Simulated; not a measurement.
## Cost against accuracy in the optics of LiMg

Aim: to see which settings the spectrum of LiMg depends on, and what each costs.

Program: an electronic-structure code. Level of theory: DFT, PBE, plane-wave PAW, default files, scalar-relativistic, independent-particle optical response without local fields. Results are calculated unless marked as measured.

### Step 1. Starting point

It takes space group R-3m (No. 166, trigonal). Conventional cell: a = 3.092 Å, b = 3.092 Å, c = 15.243 Å, α = 90.00°, β = 90.00°, γ = 120.00°. Nearest to Mg lie 6 Mg at 3.09 Å and 6 Li at 3.10 Å. Nearest to Li lie 6 Li at 3.09 Å and 6 Mg at 3.10 Å. Farther neighbours are not listed.

### Step 2. Spectrum

The spectrum is a sum over vertical transitions between filled and empty bands at the fixed density, so many empty bands are needed.

File input.yaml:

```yaml
crystal:
  lattice:
    - [1.5457510101, 0.8924397618, 5.0810520986]
    - [-1.5457510101, 0.8924397618, 5.0810520986]
    - [0.0, -1.7848795236, 5.0810520986]
  atoms:
    - { symbol: Mg, position: [0.5, 0.5, 0.5] }
    - { symbol: Li, position: [0.0, 0.0, 0.0] }
kpoints:
  mp_grid: { grid: [11, 11, 11] }
scf:
  occupations: { method: fermi_dirac, width: 0.1 }
hamiltonian:
  xc: pbe
  pseudopotentials: { kind: paw }
output:
  optics:
    e_range: [0, 30]
    de: 0.05
    sigma: 0.1
    drude_damping: 0.05
    nscf_kmesh: { grid: [15, 15, 15] }
    bands: auto
```

On the command line:

```sh
dft run input.yaml --threads 2 --pin off --max-ram 5120MiB --backend cpu --events-out ev --progress --plain --runs-dir out
```

Numbers of over 12 decimals in the logs are rounded to 6 here.

The program printed:

```text
[...]
Crystal: 2 atoms, lattice volume = 42.056 Å³
Basis set: ecut = 420 eV, 821 PW (Γ), FFT grids on a1−a3, a2−a3, a3
Bands: 11, of which v1, the nominal top of the filled ones, is band 7 counted from 1 (6 counted from 0)
[...]
Space group: R-3m (ITA 166), of the structure as read, at distance tolerance 3.5e-5 Å
k-points: 146 of 1331
[...]
SCF 1 converged in 9 iterations: F = -2128.570514 eV  dr2 = 4.31e-13
[...]
SCF converged after 9 iterations
Free energy (F): -2128.570514 eV
[...]
Fermi energy:    3.596434 eV
[...]
(head of the table of spectra)
# intraband_term = drude
# n_periodic_directions = 3
# eps1_interband_at_0(xx yy zz xy xz yz) = 123.514646 123.514646 19.383879 0.000000 -0.000000 0.000000
# eps1_interband_at_0_completed(xx yy zz) = 123.527725 123.527725 19.396661
# k_sum = mesh_cells
# eps2_relative_error = 0.0038
# drude_weight_relative_error = 0.0039
# eps1_interband_at_0_relative_error = 0.0106
# f_sum_interband_n_eff(xx yy zz) = 4.517852 4.517852 4.989283
# f_sum_interband_n_eff_momentum_only(xx yy zz) = 2.059142 2.059142 2.468840
# fermi_ev = 3.561004
# fermi_mp_grid = 15 15 15
# fermi_mp_shift = 0 0 0
# occupation_method = fermi_dirac
# smearing_width_ev = 1e-1
# drude_damping_ev = 5e-2
# drude_plasma_energy_squared_ev2(xx yy zz xy xz yz) = 50.785336 50.785336 38.185641 0.000000 0.000000 -0.000000
# drude_plasma_energy_ev(xx yy zz) = 7.126383 7.126383 6.179453
# f_sum_intraband_n_eff(xx yy zz) = 1.548985 1.548985 1.164686
# f_sum_n_eff(xx yy zz) = 6.066837 6.066837 6.153969 of n_electrons = 13.000000
```

Run time: 4.7 min. Hardware: 2 threads of Arm Neoverse N1, shared host; peak memory 1.2 GiB.

Read-outs, printed or worked out from the files:

* main peak of the optical conductivity above 1 eV, first axis: 1.331 eV
* centre of weight of the strongest loss peak in the window: 9.364 eV
* Drude plasma energy, first axis: 7.126 eV
* bands summed: 37
* spectra valid up to: 36.65 eV
* program's estimate of the k-sum error in Im epsilon: 0.38 %
* electrons in the f-sum: 6.067

The Im ε has structure finer than the step of the table below, so its rows give means over 1 eV, whole bins alone (the curve runs from 0.3 to 30 eV). Peaks (eV: height): E ∥ x or y 1.1: 33.8; E ∥ z 1.9: 32.0.

Table of Im ε by photon energy; means over each step:

| photon energy (eV) | E ∥ x or y | E ∥ z |
| --- | --- | --- |
| 1 | 27.7 | 10.3 |
| 2 | 8.88 | 18.7 |
| 3 | 2.01 | 4.93 |
| 4 | 0.774 | 2.01 |
| 5 | 0.452 | 1.22 |
| 6 | 0.307 | 0.438 |
| 7 | 0.212 | 0.322 |
| 8 | 0.169 | 0.295 |
| 9 | 0.139 | 0.226 |
| 10 | 0.119 | 0.0961 |
| 11 | 0.0861 | 0.0642 |
| 12 | 0.0662 | 0.0476 |
| 13 | 0.0589 | 0.0449 |
| 14 | 0.0533 | 0.0426 |
| 15 | 0.0432 | 0.0402 |
| 16 | 0.0383 | 0.0368 |
| 17 | 0.0296 | 0.0278 |
| 18 | 0.0206 | 0.0265 |
| 19 | 0.0181 | 0.0267 |
| 20 | 0.0201 | 0.0247 |
| 21 | 0.0177 | 0.0123 |
| 22 | 0.0118 | 0.00944 |
| 23 | 0.0110 | 0.00833 |
| 24 | 0.0122 | 0.00819 |
| 25 | 0.00952 | 0.00851 |
| 26 | 0.00898 | 0.00748 |
| 27 | 0.00704 | 0.00585 |

### Step 3. Bands for a narrow window

Transitions reach only as high as the empty bands summed, and the bands left out also lower the static response.

input.yaml: that of step 2 with these lines changed.

```diff
@@ -22,2 +22,2 @@
     nscf_kmesh: { grid: [15, 15, 15] }
-    bands: auto
+    bands: { spectra_wanted_up_to: 5 }
```

The program printed:

```text
[...]
Crystal: 2 atoms, lattice volume = 42.056 Å³
Basis set: ecut = 420 eV, 821 PW (Γ), FFT grids on a1−a3, a2−a3, a3
Bands: 11, of which v1, the nominal top of the filled ones, is band 7 counted from 1 (6 counted from 0)
[...]
k-points: 146 of 1331
[...]
SCF 1 converged in 9 iterations: F = -2128.570514 eV  dr2 = 4.31e-13
[...]
SCF converged after 9 iterations
Free energy (F): -2128.570514 eV
[...]
Fermi energy:    3.596434 eV
[...]
(head of the table of spectra)
# intraband_term = drude
# n_periodic_directions = 3
[...]
# eps1_interband_at_0_completed(xx yy zz) = 123.527466 123.527466 19.397986
# k_sum = mesh_cells
# eps2_relative_error = 0.0038
# drude_weight_relative_error = 0.0040
# eps1_interband_at_0_relative_error = 0.0106
# f_sum_interband_n_eff(xx yy zz) = 2.135820 2.135820 2.534870
# f_sum_interband_n_eff_momentum_only(xx yy zz) = 1.561020 1.561020 1.958981
# fermi_ev = 3.561008
# fermi_mp_grid = 15 15 15
# fermi_mp_shift = 0 0 0
# occupation_method = fermi_dirac
# smearing_width_ev = 1e-1
# drude_damping_ev = 5e-2
[...]
# drude_plasma_energy_ev(xx yy zz) = 7.126374 7.126374 6.179452
# f_sum_intraband_n_eff(xx yy zz) = 1.548980 1.548980 1.164685
# f_sum_n_eff(xx yy zz) = 3.684801 3.684801 3.699555 of n_electrons = 13.000000
```

Run time: 2.4 min. Hardware: 2 threads; peak memory 1 GiB; 2.6 min of CPU time.

This step gave:

- bands summed: 15
- spectra valid up to: 11.88 eV
- electrons in the f-sum: 3.685

The runs together, line E ∥ x or y. Im ε, E ∥ x or y against photon energy; read off at these points:

| photon energy (eV) | base run | bands for a narrow window |
| --- | --- | --- |
| 1.0 | 26.5 | 26.5 |
| 1.2 | 33.3 | 33.3 |
| 2.0 | 9.16 | 9.16 |
| 3.0 | 1.87 | 1.87 |
| 4.0 | 0.749 | 0.749 |
| 5.0 | 0.449 | 0.449 |
| 6.0 | 0.306 | 0.306 |
| 7.0 | 0.210 | 0.210 |
| 8.0 | 0.170 | 0.170 |
| 9.0 | 0.138 | 0.138 |
| 10.0 | 0.120 | 0.120 |
| 11.0 | 0.0852 | 0.0852 |
| 12.0 | 0.0658 | - |
| 13.0 | 0.0589 | - |
| 14.0 | 0.0541 | - |
| 15.0 | 0.0425 | - |
| 16.0 | 0.0383 | - |
| 17.0 | 0.0292 | - |
| 18.0 | 0.0203 | - |
| 19.0 | 0.0177 | - |
| 20.0 | 0.0208 | - |
| 21.0 | 0.0188 | - |
| 22.0 | 0.0114 | - |
| 23.0 | 0.0109 | - |
| 24.0 | 0.0131 | - |
| 25.0 | 0.00905 | - |

The conductivity's main peak above 1 eV stays at 1.33 eV and the Drude plasma energy along the first axis stays at 7.13 eV, in 50 % of the base run's time.

### Step 4. Functional PBEsol

The cell stays as it is, so only the potential changes with the functional.

This step: DFT, PBEsol, plane-wave PAW, default files, scalar-relativistic, independent-particle optical response without local fields.

input.yaml: that of step 3 with these lines changed.

```diff
@@ -13,3 +13,3 @@
 hamiltonian:
-  xc: pbe
+  xc: pbesol
   pseudopotentials: { kind: paw }
@@ -22,2 +22,2 @@
     nscf_kmesh: { grid: [15, 15, 15] }
-    bands: { spectra_wanted_up_to: 5 }
+    bands: auto
```

The program printed:

```text
[...]
Crystal: 2 atoms, lattice volume = 42.056 Å³
Basis set: ecut = 420 eV, 821 PW (Γ), FFT grids on a1−a3, a2−a3, a3
Bands: 11, of which v1, the nominal top of the filled ones, is band 7 counted from 1 (6 counted from 0)
[...]
k-points: 146 of 1331
[...]
SCF 1 converged in 8 iterations: F = -2115.126304 eV  dr2 = 2.86e-12
[...]
SCF converged after 8 iterations
Free energy (F): -2115.126304 eV
[...]
Fermi energy:    3.567149 eV
[...]
(head of the table of spectra)
# intraband_term = drude
# n_periodic_directions = 3
[...]
# eps1_interband_at_0_completed(xx yy zz) = 123.364191 123.364191 19.347916
# k_sum = mesh_cells
# eps2_relative_error = 0.0038
# drude_weight_relative_error = 0.0040
# eps1_interband_at_0_relative_error = 0.0105
# f_sum_interband_n_eff(xx yy zz) = 4.493440 4.493440 4.959858
# f_sum_interband_n_eff_momentum_only(xx yy zz) = 2.058348 2.058348 2.467597
# fermi_ev = 3.531886
# fermi_mp_grid = 15 15 15
# fermi_mp_shift = 0 0 0
# occupation_method = fermi_dirac
# smearing_width_ev = 1e-1
# drude_damping_ev = 5e-2
[...]
# drude_plasma_energy_ev(xx yy zz) = 7.121748 7.121748 6.172927
# f_sum_intraband_n_eff(xx yy zz) = 1.546970 1.546970 1.162227
# f_sum_n_eff(xx yy zz) = 6.040410 6.040410 6.122086 of n_electrons = 13.000000
```

The job ended after 4.6 min (2 threads; peak memory 1.2 GiB).

This step gave:

| Quantity | Value |
| --- | --- |
| main peak of the optical conductivity above 1 eV, first axis | 1.335 eV |
| centre of weight of the strongest loss peak in the window | 9.360 eV |
| Drude plasma energy, first axis | 7.122 eV |
| bands summed | 37 |
| spectra valid up to | 36.72 eV |
| electrons in the f-sum | 6.040 |

The Im ε, E ∥ x or y has structure finer than the step of the table below, so its rows give means over 1 eV, whole bins alone (the curve runs from 0.3 to 30 eV). Peaks (eV: height): base run 1.1: 33.8; functional PBEsol 1.1: 33.6.

The runs together, line E ∥ x or y. The Im ε, E ∥ x or y by photon energy; means over each step:

| photon energy (eV) | base run | functional PBEsol |
| --- | --- | --- |
| 1 | 27.7 | 27.6 |
| 2 | 8.88 | 8.92 |
| 3 | 2.01 | 2.02 |
| 4 | 0.774 | 0.777 |
| 5 | 0.452 | 0.454 |
| 6 | 0.307 | 0.308 |
| 7 | 0.212 | 0.212 |
| 8 | 0.169 | 0.169 |
| 9 | 0.139 | 0.139 |
| 10 | 0.119 | 0.119 |
| 11 | 0.0861 | 0.0862 |
| 12 | 0.0662 | 0.0662 |
| 13 | 0.0589 | 0.0588 |
| 14 | 0.0533 | 0.0534 |
| 15 | 0.0432 | 0.0433 |
| 16 | 0.0383 | 0.0383 |
| 17 | 0.0296 | 0.0299 |
| 18 | 0.0206 | 0.0207 |
| 19 | 0.0181 | 0.0180 |
| 20 | 0.0201 | 0.0201 |
| 21 | 0.0177 | 0.0177 |
| 22 | 0.0118 | 0.0118 |
| 23 | 0.0110 | 0.0108 |
| 24 | 0.0122 | 0.0120 |
| 25 | 0.00952 | 0.00939 |

The conductivity's main peak above 1 eV stays at 1.33 eV, the Drude plasma energy along the first axis hardly moves (7.126 to 7.122 eV) and the centre of weight of the strongest loss peak stays at 9.36 eV, at about the same cost.

### Step 5. Coarser mesh, 10×10×10

The spectrum is a sum over the zone, so the mesh is the first thing to converge.

This step: DFT, PBE, plane-wave PAW, default files, scalar-relativistic, independent-particle optical response without local fields.

input.yaml: that of step 4 with these lines changed.

```diff
@@ -13,3 +13,3 @@
 hamiltonian:
-  xc: pbesol
+  xc: pbe
   pseudopotentials: { kind: paw }
@@ -21,3 +21,3 @@
     drude_damping: 0.05
-    nscf_kmesh: { grid: [15, 15, 15] }
+    nscf_kmesh: { grid: [10, 10, 10] }
     bands: auto
```

The program printed:

```text
[...]
Crystal: 2 atoms, lattice volume = 42.056 Å³
Basis set: ecut = 420 eV, 821 PW (Γ), FFT grids on a1−a3, a2−a3, a3
Bands: 11, of which v1, the nominal top of the filled ones, is band 7 counted from 1 (6 counted from 0)
[...]
k-points: 146 of 1331
[...]
SCF 1 converged in 9 iterations: F = -2128.570514 eV  dr2 = 4.31e-13
[...]
SCF converged after 9 iterations
Free energy (F): -2128.570514 eV
[...]
Fermi energy:    3.596434 eV
[...]
(head of the table of spectra)
# intraband_term = drude
# n_periodic_directions = 3
[...]
# eps1_interband_at_0_completed(xx yy zz) = 123.518417 123.518417 19.396681
# k_sum = mesh_cells
# eps2_relative_error = 0.0024
# drude_weight_relative_error = 0.0014
# eps1_interband_at_0_relative_error = 0.0112
# f_sum_interband_n_eff(xx yy zz) = 4.521237 4.521237 4.991675
# f_sum_interband_n_eff_momentum_only(xx yy zz) = 2.047305 2.047305 2.468596
# fermi_ev = 3.561002
# fermi_mp_grid = 10 10 10
# fermi_mp_shift = 0 0 0
# occupation_method = fermi_dirac
# smearing_width_ev = 1e-1
# drude_damping_ev = 5e-2
[...]
# drude_plasma_energy_ev(xx yy zz) = 7.126367 7.126367 6.179449
# f_sum_intraband_n_eff(xx yy zz) = 1.548978 1.548978 1.164684
# f_sum_n_eff(xx yy zz) = 6.070214 6.070214 6.156360 of n_electrons = 13.000000
```

Run time: 2.8 min. Hardware: 2 threads; peak memory 0.74 GiB.

Read-outs, printed or worked out from the files:

* main peak of the optical conductivity above 1 eV, first axis: 1.331 eV
* centre of weight of the strongest loss peak in the window: 9.364 eV
* Drude plasma energy, first axis: 7.126 eV
* spectra valid up to: 36.68 eV
* program's estimate of the k-sum error in Im epsilon: 0.24 %
* electrons in the f-sum: 6.070

The Im ε, E ∥ x or y has structure finer than the step of the table below, so its rows give means over 1 eV, whole bins alone (the curve runs from 0.3 to 30 eV). Peaks (eV: height): base run 1.1: 33.8; coarser mesh, 10×10×10 1.1: 33.8.

The runs together, line E ∥ x or y. Table of Im ε, E ∥ x or y by photon energy; means over each step:

| photon energy (eV) | base run | coarser mesh, 10×10×10 |
| --- | --- | --- |
| 1 | 27.7 | 27.7 |
| 2 | 8.88 | 8.88 |
| 3 | 2.01 | 2.01 |
| 4 | 0.774 | 0.774 |
| 5 | 0.452 | 0.452 |
| 6 | 0.307 | 0.307 |
| 7 | 0.212 | 0.212 |
| 8 | 0.169 | 0.169 |
| 9 | 0.139 | 0.139 |
| 10 | 0.119 | 0.119 |
| 11 | 0.0861 | 0.0861 |
| 12 | 0.0662 | 0.0662 |
| 13 | 0.0589 | 0.0589 |
| 14 | 0.0533 | 0.0533 |
| 15 | 0.0432 | 0.0432 |
| 16 | 0.0383 | 0.0383 |
| 17 | 0.0296 | 0.0296 |
| 18 | 0.0206 | 0.0206 |
| 19 | 0.0181 | 0.0181 |
| 20 | 0.0201 | 0.0201 |
| 21 | 0.0177 | 0.0177 |
| 22 | 0.0118 | 0.0118 |
| 23 | 0.0110 | 0.0110 |
| 24 | 0.0122 | 0.0122 |
| 25 | 0.00952 | 0.00953 |

The conductivity's main peak above 1 eV stays at 1.33 eV, the Drude plasma energy along the first axis stays at 7.13 eV and the centre of weight of the strongest loss peak stays at 9.36 eV, in 60 % of the base run's time.

### Step 6. Another setting tried

In this try the input is made faulty on purpose, to show what that does.

input.yaml, the sections that differ from step 5:

```yaml
scf:
  occupations: { method: fermi_dirac, width: 0.1 }
  max_iter: 60
output:
  optics:
    e_range: [0, 30]
    de: 1.0
    sigma: 0.05
    drude_damping: 0.05
    nscf_kmesh: { grid: [15, 15, 15] }
    bands: auto
# crystal, kpoints, hamiltonian: as in step 5
```

The program printed:

```text
basis.fft_grid_basis auto: the FFT boxes are laid along the combinations [[1, 0, -1], [0, 1, -1], [0, 0, 1]] of the cell's own vectors, 3.092, 3.092 and 5.385 Å long. The dense box has 24×24×36 points. Along the cell's own vectors, as sized, it would have 36×36×36, 2.25 times as many. Of the 12 symmetry operations that the crystal satisfies within crystal.symmetry.tolerance (time reversal apart; of a slab, those that [...]
[...]
Crystal: 2 atoms, lattice volume = 42.056 Å³
Basis set: ecut = 420 eV, 821 PW (Γ), FFT grids on a1−a3, a2−a3, a3
Bands: 11, of which v1, the nominal top of the filled ones, is band 7 counted from 1 (6 counted from 0)
Symmetry: 12 space group operations
[...]
k-points: 146 of 1331
[...]
SCF iter   1: F=—  HF=-2128.571178 eV  |F-HF|=—  |Δ(HF+E_count)|=         —  Δρ=8.96e-4  dr2=1.41e-3  ethr=1.77e-3  ⟨swp⟩=5.0  Hψ=9380  notcnv=0
[...]
SCF iter   9: F=-2128.570514 eV  HF=-2128.570514 eV  |F-HF|=0.00e0  |Δ(HF+E_count)|=  6.23e-11  Δρ=2.39e-8  dr2=4.31e-13  ethr=1.00e-12  ⟨swp⟩=1.5  Hψ=4811  notcnv=0
SCF 1 converged in 9 iterations: F = -2128.570514 eV  dr2 = 4.31e-13
[...]
NSCF: frozen V_eff on 344 k-points
output.optics: what the bands over the 37 summed would add to eps1, eps2 and the energy-loss function is held between a lower and an upper bound (4 Lanczos steps). eps1, eps2 and their loss function (loss_summed_bands) are given on every row as the summed bands alone make them. Along an axis, on a row where the two bounds hold the loss function to about 1 % of the greater of itself and 0.5 % of |1/eps|, its cell (loss_completed) is given, with the completed eps1 and eps2 that it is formed of (a cell that is left empty reads nan in the table and null in the record). The two bounds hold it so along every axis on all 30 rows up to 30.000 eV. [rest of the remark cut]
SCF converged after 9 iterations
Free energy (F): -2128.570514 eV
[...]
Internal energy: -2128.540982 eV  (E = F + TS)
E sigma→0 (E₀):  -2128.555748 eV
Entropy (-TS):   -0.029532 eV (-14.766 meV/atom)
Fermi energy:    3.596434 eV
[...]
--- Band table (eV; the first three rows and the last of 146) ---
  k-point 0: bands = [... 3 lower, -39.0802, -39.0802, -2.2066, 2.6448, 4.6054, 16.1229, 16.1229, 16.5450]
  k-point 1: bands = [... 3 lower, -39.0830, -39.0809, -2.0386, 2.7678, 4.7638, 14.0083, 15.1933, 15.6252]
  k-point 2: bands = [... 3 lower, -39.0903, -39.0827, -1.5369, 3.1353, 5.2208, 11.2450, 13.4643, 14.1716]
  k-point 145: bands = [... 3 lower, -39.0830, -39.0809, -1.5679, 0.6812, 9.3905, 10.9666, 13.7193, 14.6079]
```

The job ended after 5.1 min (2 threads; peak memory 1.2 GiB).

The run finished. A setting was moved off its sound value on purpose, so it serves as a test and not as the result.

The fault put into the input: rows far coarser than the lines (output.optics.de = 1.0 and output.optics.sigma = 0.05).

The cure is to go back to the base run's input.

The Drude plasma energy along the first axis stays at 7.13 eV and the centre of weight of the strongest loss peak goes from 9.36 to 9.26 eV, at about the same cost. The lines are 0.05 eV wide here and 0.1 eV there, which moves peaks by itself.

[end of part 1 of 2]

[Logs are printed without paths, hosts, clocks, repeated set-up lines and the standing remarks that a program may print on its own settings, such as how far it seeks lower states.]

[Hosts, paths, dates, database ids (printed as entryN), source tags and the programs' standing remarks are cut or masked in the printed files.]
